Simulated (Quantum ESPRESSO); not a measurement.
# IrO2: valence-band photoemission, part 14 of 22

Wanted: projected DOS of IrO2, weighted into photoemission and X-ray emission spectra, at several levels of theory.

From the literature, measured:
- Band energy, d-band center of the valence band photoemission spectrum relative to the Fermi level: -2.78 eV (valence band photoemission, background-corrected; rutile Ir oxide reference; Centroid computed from the measured valence band spectrum; occupied states only, includes O 2p contribution, depends on background and integration range). “Sub-10-nm-sized Au@AuxIr1−x metal-core/alloy-shell nanoparticles as highly durable catalysts for acidic water splitting”, 2024, pmc:10914371.
- Spin–orbit splitting, Ir 4f core level splitting (4f5/2 - 4f7/2), approximate: 3 eV (XPS, monochromatic Al K-alpha; sintered polycrystalline pellet, fractured in vacuum; core-level 4f splitting from peak positions, not a valence band splitting). “Anomalies in the electronic structure of a 5d transition metal oxide, IrO2”, 2021, arxiv:2109.12330.

Quantum ESPRESSO 7.5; DFT, PBE, plane waves, ultrasoft GBRV pseudopotentials, scalar-relativistic (the session's first sound run).

So far. Step 11 (With a Hubbard U: bands): Of the bands kept, 4 cross the Fermi level on this path, both spins counted. Step 12 (With LDA: self-consistent run): The run ends at a pressure of -10.34 GPa, with forces up to 0.18 eV/Å.

## 15. With LDA: bands

Level of this step: DFT, LDA, plane waves, ultrasoft GBRV pseudopotentials, scalar-relativistic (Quantum ESPRESSO).

The bands are solved at chosen points on the fixed potential.

Input file bands.in:

```
&control
  calculation = 'bands'
  prefix = 'pes'
  outdir = './tmp'
  pseudo_dir = './pp'
  verbosity = 'high'
/
&system
  ibrav = 0
  nat = 6
  ntyp = 3
  ecutwfc = 40.0
  ecutrho = 200.0
  occupations = 'smearing'
  nbnd = 44
  smearing = 'fd'
  degauss = 0.00147
  nspin = 2
  starting_magnetization(1) = 0.04
  starting_magnetization(2) = -0.04
/
&electrons
  conv_thr = 3.6e-08
  mixing_beta = 0.3
  electron_maxstep = 120
  diago_full_acc = .true.
/
ATOMIC_SPECIES
Ir 192.2170 ir_lda_v1.2.uspp.F.UPF
Ir1 192.2170 ir_lda_v1.2.uspp.F.UPF
O 15.9990 o_lda_v1.2.uspp.F.UPF
CELL_PARAMETERS angstrom
 4.505100000 0.000000000 0.000000000
 0.000000000 4.505100000 0.000000000
 0.000000000 0.000000000 3.158600000
ATOMIC_POSITIONS crystal
Ir 0.500000000 0.500000000 0.500000000
Ir1 0.000000000 0.000000000 0.000000000
O 0.807700000 0.192300000 0.500000000
O 0.692300000 0.692300000 0.000000000
O 0.192300000 0.807700000 0.500000000
O 0.307700000 0.307700000 0.000000000
K_POINTS crystal
93
 0.00000000 0.00000000 0.00000000 1
 0.00000000 0.05000000 0.00000000 1
 0.00000000 0.10000000 0.00000000 1
 0.00000000 0.15000000 0.00000000 1
 0.00000000 0.20000000 0.00000000 1
 0.00000000 0.25000000 0.00000000 1
 ! [... 85 more points ...]
 0.50000000 0.50000000 0.45000000 1
 0.50000000 0.50000000 0.50000000 1
```

Started as:

```console
> OMP_NUM_THREADS=1 mpirun -n 4 pw.x -nk 4 -in bands.in > bands.out
```

The log of the run:

```text
[banner, memory and clock lines left out]
Program PWSCF v.7.5 starts

          URL

     Atomic positions and unit cell read from directory:
     ./tmp/pes.save/

     Message from routine setup:
     using ibrav=0 with symmetry is DISCOURAGED, use correct ibrav instead

     G-vector sticks info

     bravais-lattice index     =            0
     lattice parameter (alat)  =       8.5134  a.u.
     unit-cell volume          =     432.6135 (a.u.)^3
     number of atoms/cell      =            6
     number of atomic types    =            3
     number of electrons       =        54.00
     number of Kohn-Sham states=           44
     kinetic-energy cutoff     =      40.0000  Ry
     charge density cutoff     =     200.0000  Ry
     Exchange-correlation= SLA  PZ   NOGX NOGC
                           (   1   1   0   0   0   0   0)

     celldm(1)=   8.513405  celldm(2)=   0.000000  celldm(3)=   0.000000
     celldm(4)=   0.000000  celldm(5)=   0.000000  celldm(6)=   0.000000

     crystal axes: (cart. coord. in units of alat)
               a(1) = (   1.000000   0.000000   0.000000 )
               a(2) = (   0.000000   1.000000   0.000000 )
               a(3) = (   0.000000   0.000000   0.701117 )

     reciprocal axes: (cart. coord. in units 2 pi/alat)
               b(1) = (  1.000000  0.000000  0.000000 )
               b(2) = (  0.000000  1.000000  0.000000 )
               b(3) = (  0.000000  0.000000  1.426296 )

     PseudoPot. # 1 for Ir read from file:
     ./pp/ir_lda_v1.2.uspp.F.UPF
     Pseudo is Ultrasoft + core correction, Zval = 15.0
     Generated by new atomic code, or converted to UPF format
     Using radial grid of  983 points,  7 beta functions with:
                l(1) =   0
                l(2) =   0
                l(3) =   1
                l(4) =   1
                l(5) =   1
                l(6) =   2
                l(7) =   2
     Q(r) pseudized with  8 coefficients,  rinner =    1.400   1.400   1.400
                                                       1.400   1.400

     PseudoPot. # 2 for Ir read from file:
     ./pp/ir_lda_v1.2.uspp.F.UPF
     Pseudo is Ultrasoft + core correction, Zval = 15.0
     Generated by new atomic code, or converted to UPF format
     Using radial grid of  983 points,  7 beta functions with:
                l(1) =   0
                l(2) =   0
                l(3) =   1
                l(4) =   1
                l(5) =   1
                l(6) =   2
                l(7) =   2
     Q(r) pseudized with  8 coefficients,  rinner =    1.400   1.400   1.400
                                                       1.400   1.400

     PseudoPot. # 3 for O  read from file:
     ./pp/o_lda_v1.2.uspp.F.UPF
     Pseudo is Ultrasoft + core correction, Zval =  6.0
     Generated by new atomic code, or converted to UPF format
     Using radial grid of  737 points,  5 beta functions with:
                l(1) =   0
                l(2) =   0
                l(3) =   1
                l(4) =   1
                l(5) =   2
     Q(r) pseudized with  8 coefficients,  rinner =    0.900   0.900   0.900
                                                       0.900   0.900

     atomic species   valence    mass     pseudopotential
     Ir               15.00   192.21700     Ir( 1.00)
     Ir1              15.00   192.21700     Ir( 1.00)
     O                 6.00    15.99900     O ( 1.00)

     Starting magnetic structure
     atomic species   magnetization
     Ir              0.040
     Ir1            -0.040
     O               0.000

      8 Sym. Ops., with inversion, found

                                    s                        frac. trans.

      isym =  1     identity

 cryst.   s( 1) = (     1          0          0      )
                  (     0          1          0      )
                  (     0          0          1      )

 cart.    s( 1) = (  1.0000000  0.0000000  0.0000000 )
                  (  0.0000000  1.0000000  0.0000000 )
                  (  0.0000000  0.0000000  1.0000000 )

      isym =  2     180 deg rotation - cart. axis [0,0,1]

 cryst.   s( 2) = (    -1          0          0      )
                  (     0         -1          0      )
                  (     0          0          1      )

 cart.    s( 2) = ( -1.0000000  0.0000000  0.0000000 )
                  (  0.0000000 -1.0000000  0.0000000 )
                  (  0.0000000  0.0000000  1.0000000 )

      isym =  3     180 deg rotation - cart. axis [1,1,0]

 cryst.   s( 3) = (     0          1          0      )
                  (     1          0          0      )
                  (     0          0         -1      )

 cart.    s( 3) = (  0.0000000  1.0000000  0.0000000 )
                  (  1.0000000  0.0000000  0.0000000 )
                  (  0.0000000  0.0000000 -1.0000000 )

      isym =  4     180 deg rotation - cart. axis [1,-1,0]

 cryst.   s( 4) = (     0         -1          0      )
                  (    -1          0          0      )
                  (     0          0         -1      )

 cart.    s( 4) = (  0.0000000 -1.0000000  0.0000000 )
                  ( -1.0000000  0.0000000  0.0000000 )
                  (  0.0000000  0.0000000 -1.0000000 )

      isym =  5     inversion

 cryst.   s( 5) = (    -1          0          0      )
[...]
cart.    s( 5) = ( -1.0000000  0.0000000  0.0000000 )
[...]
isym =  6     inv. 180 deg rotation - cart. axis [0,0,1]

 cryst.   s( 6) = (     1          0          0      )
[...]
cart.    s( 6) = (  1.0000000  0.0000000  0.0000000 )
[...]
isym =  7     inv. 180 deg rotation - cart. axis [1,1,0]

 cryst.   s( 7) = (     0         -1          0      )
                  (    -1          0          0      )
                  (     0          0          1      )

 cart.    s( 7) = (  0.0000000 -1.0000000  0.0000000 )
                  ( -1.0000000  0.0000000  0.0000000 )
                  (  0.0000000  0.0000000  1.0000000 )

      isym =  8     inv. 180 deg rotation - cart. axis [1,-1,0]

 cryst.   s( 8) = (     0          1          0      )
                  (     1          0          0      )
                  (     0          0          1      )

 cart.    s( 8) = (  0.0000000  1.0000000  0.0000000 )
                  (  1.0000000  0.0000000  0.0000000 )
                  (  0.0000000  0.0000000  1.0000000 )

   Cartesian axes

     site n.     atom                  positions (alat units)
         1        Ir     tau(   1) = (   0.5000000   0.5000000   0.3505583  )
         2        Ir1    tau(   2) = (   0.0000000   0.0000000   0.0000000  )
         3        O      tau(   3) = (   0.8077000   0.1923000   0.3505583  )
[...]
k(   89) = (   0.5000000   0.5000000   0.3000000), wk =   0.0107527
        k(   90) = (   0.5000000   0.5000000   0.3500000), wk =   0.0107527
        k(   91) = (   0.5000000   0.5000000   0.4000000), wk =   0.0107527
        k(   92) = (   0.5000000   0.5000000   0.4500000), wk =   0.0107527
        k(   93) = (   0.5000000   0.5000000   0.5000000), wk =   0.0107527

     Dense  grid:    20683 G-vectors     FFT dimensions: (  40,  40,  27)

     Smooth grid:    14741 G-vectors     FFT dimensions: (  36,  36,  25)

     Dynamical RAM for                 wfc:       1.24 MB

     Dynamical RAM for     wfc (w. buffer):       1.24 MB

     Dynamical RAM for           str. fact:       0.95 MB

     Dynamical RAM for           local pot:       0.00 MB

     Dynamical RAM for          nlocal pot:       2.65 MB

     Dynamical RAM for                qrad:       4.54 MB

     Dynamical RAM for          rho,v,vnew:       3.87 MB

     Dynamical RAM for           G-vectors:       1.30 MB

     Dynamical RAM for          h,s,v(r/c):       0.35 MB

     Dynamical RAM for          <psi|beta>:       0.06 MB

     Dynamical RAM for                 psi:       2.48 MB

     Dynamical RAM for                hpsi:       2.48 MB

     Dynamical RAM for                spsi:       2.48 MB

     Dynamical RAM for      wfcinit/wfcrot:       2.53 MB

     Dynamical RAM for           addusdens:      20.27 MB

     Check: negative core charge=   -0.000002
     Generating pointlists ...
     new r_m :   0.1795 (alat units)  1.5282 (a.u.) for type    1
     new r_m :   0.1795 (alat units)  1.5282 (a.u.) for type    2
     new r_m :   0.1795 (alat units)  1.5282 (a.u.) for type    3

     The potential is recalculated from file :
     ./tmp/pes.save/charge-density

     negative rho (up, down):  3.033E-01 3.033E-01
     Starting wfcs are   40 randomized atomic wfcs +    4 random wfcs

     Band Structure Calculation
     Davidson diagonalization with overlap

     Computing kpt #:     1  of    47 on this pool

     Computing kpt #:     2  of    47 on this pool

     Computing kpt #:     3  of    47 on this pool

     Computing kpt #:     4  of    47 on this pool

     Computing kpt #:     5  of    47 on this pool

     Computing kpt #:     6  of    47 on this pool

     Computing kpt #:     7  of    47 on this pool

     Computing kpt #:     8  of    47 on this pool

     Computing kpt #:     9  of    47 on this pool

     Computing kpt #:    10  of    47 on this pool

     Computing kpt #:    11  of    47 on this pool

     Computing kpt #:    12  of    47 on this pool

     Computing kpt #:    13  of    47 on this pool

     Computing kpt #:    14  of    47 on this pool

     Computing kpt #:    15  of    47 on this pool

     Computing kpt #:    16  of    47 on this pool

[...]
Computing kpt #:    40  of    47 on this pool

     Computing kpt #:    41  of    47 on this pool

     Computing kpt #:    42  of    47 on this pool

     Computing kpt #:    43  of    47 on this pool

     Computing kpt #:    44  of    47 on this pool

     Computing kpt #:    45  of    47 on this pool

     Computing kpt #:    46  of    47 on this pool

     Computing kpt #:    47  of    47 on this pool

     ethr =  6.67E-11,  avg # of iterations = 33.8

     End of band structure calculation

 ------ SPIN UP ------------

          k = 0.0000 0.0000 0.0000 (  1853 PWs)   bands (ev):

   -36.6938 -36.6934 -36.5669 -36.5503 -36.4331 -36.4328  -7.2802  -6.0139
    -4.8871  -4.8865   3.7641   4.0062   5.6447   5.6449   5.6986   8.4767
     8.7194   8.7195  10.0485  10.7154  10.7155  11.0621  11.2556  11.2558
    11.3158  11.3887  11.4570  14.4514  14.9453  17.7621  17.7623  17.8442
    19.3524  21.9342  21.9342  24.3049  24.3114  25.4672  26.4269  26.6387
    28.6341  28.7431  29.9458  30.0800

          k = 0.0000 0.0500 0.0000 (  1849 PWs)   bands (ev):

   -36.6937 -36.6934 -36.5668 -36.5504 -36.4331 -36.4328  -7.2698  -6.0121
    -4.9018  -4.8934   3.7908   4.0262   5.6469   5.6483   5.7161   8.4659
     8.6721   8.6868   9.9892  10.6005  10.6648  11.1041  11.2806  11.3140
    11.3698  11.4028  11.5082  14.4947  14.9248  17.7457  17.7502  17.8898
    19.3293  21.9373  21.9451  24.3047  24.3115  25.4462  26.4211  26.6253
    28.6626  28.6930  29.9756  30.0932

          k = 0.0000 0.1000 0.0000 (  1847 PWs)   bands (ev):

   -36.6936 -36.6932 -36.5665 -36.5507 -36.4333 -36.4330  -7.2389  -6.0072
    -4.9452  -4.9130   3.8697   4.0855   5.6533   5.6582   5.7683   8.4360
     8.5400   8.5890   9.8395  10.3489  10.5548  11.2009  11.3389  11.3529
    11.4607  11.5670  11.6226  14.6186  14.8667  17.6984  17.7151  18.0227
    19.2606  21.9429  21.9791  24.3042  24.3118  25.3832  26.4082  26.5911
    28.5566  28.7476  30.0645  30.1263

          k = 0.0000 0.1500 0.0000 (  1845 PWs)   bands (ev):

   -36.6934 -36.6931 -36.5660 -36.5512 -36.4335 -36.4332  -7.1879  -6.0010
[...]
28.3651  28.8872  30.1687  30.2098

          k = 0.0000 0.2000 0.0000 (  1849 PWs)   bands (ev):

[...]
28.1495  29.0785  30.2174  30.4076

          k = 0.0000 0.2500 0.0000 (  1847 PWs)   bands (ev):

[...]
27.9365  29.3167  30.2775  30.6538

          k = 0.0000 0.3000 0.0000 (  1851 PWs)   bands (ev):

[...]
27.7521  29.5950  30.3586  30.5120

          k = 0.0000 0.3500 0.0000 (  1841 PWs)   bands (ev):

[...]
27.6391  29.9038  29.9900  30.4710

          k = 0.0000 0.4000 0.0000 (  1835 PWs)   bands (ev):

[...]
27.6859  29.4225  30.2300  30.6238

          k = 0.0000 0.4500 0.0000 (  1828 PWs)   bands (ev):

[...]
27.9508  28.8698  30.5569  30.8240

          k = 0.0000 0.5000 0.0000 (  1826 PWs)   bands (ev):

[...]
28.3669  28.3669  30.8664  30.8665

          k = 0.0500 0.5000 0.0000 (  1826 PWs)   bands (ev):

[...]
28.3252  28.3252  30.8870  30.8870

          k = 0.1000 0.5000 0.0000 (  1828 PWs)   bands (ev):

[...]
28.2396  28.2396  30.9475  30.9475

          k = 0.1500 0.5000 0.0000 (  1834 PWs)   bands (ev):

[...]
28.1763  28.1763  31.0445  31.0446

          k = 0.2000 0.5000 0.0000 (  1834 PWs)   bands (ev):

[...]
28.1696  28.1696  31.1715  31.1715

          k = 0.2500 0.5000 0.0000 (  1826 PWs)   bands (ev):

[...]
28.2222  28.2223  31.3163  31.3164

[...]
27.5919  27.5920  29.4831  29.4832

          k = 0.2000 0.5000 0.7131 (  1860 PWs)   bands (ev):

[...]
27.3959  27.3961  29.9986  29.9987

          k = 0.2500 0.5000 0.7131 (  1864 PWs)   bands (ev):

[...]
27.1446  27.1447  30.4793  30.4793

          k = 0.3000 0.5000 0.7131 (  1848 PWs)   bands (ev):

[...]
26.8826  26.8827  30.8051  30.8051

          k = 0.3500 0.5000 0.7131 (  1848 PWs)   bands (ev):

[...]
26.6368  26.6369  30.9777  30.9777

          k = 0.4000 0.5000 0.7131 (  1840 PWs)   bands (ev):

[...]
26.4299  26.4299  31.0662  31.0662

          k = 0.4500 0.5000 0.7131 (  1832 PWs)   bands (ev):

[...]
26.2871  26.2871  31.1085  31.1085

          k = 0.5000 0.5000 0.7131 (  1848 PWs)   bands (ev):

[...]
7.9027   7.9031   9.3187   9.3191  10.4247  10.4248  11.9184  11.9186
    12.4567  12.4570  13.1824  13.1824  15.9041  15.9042  16.8885  16.8887
    22.6201  22.6202  23.4032  23.4032  24.3305  24.3310  25.0807  25.0807
    26.2352  26.2352  31.1210  31.1210

          k = 0.4500 0.4500 0.7131 (  1830 PWs)   bands (ev):

   -36.6867 -36.6849 -36.6702 -36.6683 -36.4190 -36.4186  -5.7130  -5.6479
    -5.5716  -5.5063   5.2957   5.3653   5.6562   5.7455   6.1900   6.4026
     7.9018   7.9021   9.2856   9.3267  10.3643  10.4427  11.9167  11.9231
    12.2194  12.4695  13.1692  13.3930  15.7006  15.9059  16.8969  17.1014
    22.6298  22.7024  23.3499  23.4632  24.3267  24.3316  25.0357  25.0885
[... further rows ...]
```

Wall time 47 s (4 MPI ranks of Arm Neoverse V2, shared host).

The electronic bands at the labelled points (eV, zero at the Fermi level; # counts the bands kept):

```tsv
point	up #15	up #16	up #17	up #18	down #15	down #16	down #17	down #18
Γ	-2.34	-2.26	-2.20	0.80	-2.34	-2.26	-2.20	0.80
halfway	-1.70	-1.62	-1.45	0.79	-1.70	-1.62	-1.45	0.79
X	-1.24	-1.24	-0.27	-0.27	-1.24	-1.24	-0.27	-0.27
halfway	-1.75	-1.75	0.03	0.03	-1.75	-1.75	0.03	0.03
M	-2.36	-2.36	0.25	0.25	-2.36	-2.36	0.25	0.25
halfway	-1.58	-1.22	-0.80	0.63	-1.58	-1.22	-0.80	0.63
Γ	-2.34	-2.26	-2.20	0.80	-2.34	-2.26	-2.20	0.80
halfway	-1.58	-0.67	-0.67	0.69	-1.58	-0.67	-0.67	0.69
Z	-0.66	-0.66	0.29	0.29	-0.66	-0.66	0.29	0.29
halfway	-1.44	-1.44	0.48	0.48	-1.44	-1.44	0.48	0.48
R	-1.71	-1.71	0.57	0.57	-1.71	-1.71	0.57	0.57
halfway	-1.71	-1.71	0.21	0.21	-1.71	-1.71	0.21	0.21
A	-1.20	-1.20	-0.47	-0.47	-1.20	-1.20	-0.47	-0.47
halfway	-1.72	-0.93	-0.36	0.73	-1.72	-0.93	-0.36	0.73
Z	-0.66	-0.66	0.29	0.29	-0.66	-0.66	0.29	0.29
jump to X	-1.24	-1.24	-0.27	-0.27	-1.24	-1.24	-0.27	-0.27
halfway	-0.98	-0.98	-0.03	-0.02	-0.98	-0.98	-0.03	-0.02
R	-1.71	-1.71	0.57	0.57	-1.71	-1.71	0.57	0.57
jump to M	-2.36	-2.36	0.25	0.25	-2.36	-2.36	0.25	0.25
halfway	-1.19	-1.19	-0.41	-0.41	-1.19	-1.19	-0.41	-0.41
A	-1.20	-1.20	-0.47	-0.47	-1.20	-1.20	-0.47	-0.47
```

Of the bands kept, 4 cross the Fermi level on this path, both spins counted.

(Part 14 of 22 ends here.)

[Logs are printed without paths, hosts, clocks, repeated set-up lines and the standing remarks that a program may print on its own settings, such as how far it seeks lower states.]

[Hosts, paths, dates, database ids (printed as entryN), source tags and the programs' standing remarks are cut or masked in the printed files.]

[Maps of the electrostatic potential energy from the unnamed code leave out the sawtooth potential of an applied field or a dipole correction, so their vacuum need not be flat; work functions include it.]

[Peak lists hold at most the 14 tallest peaks of each spectrum; further lines can be left out.]
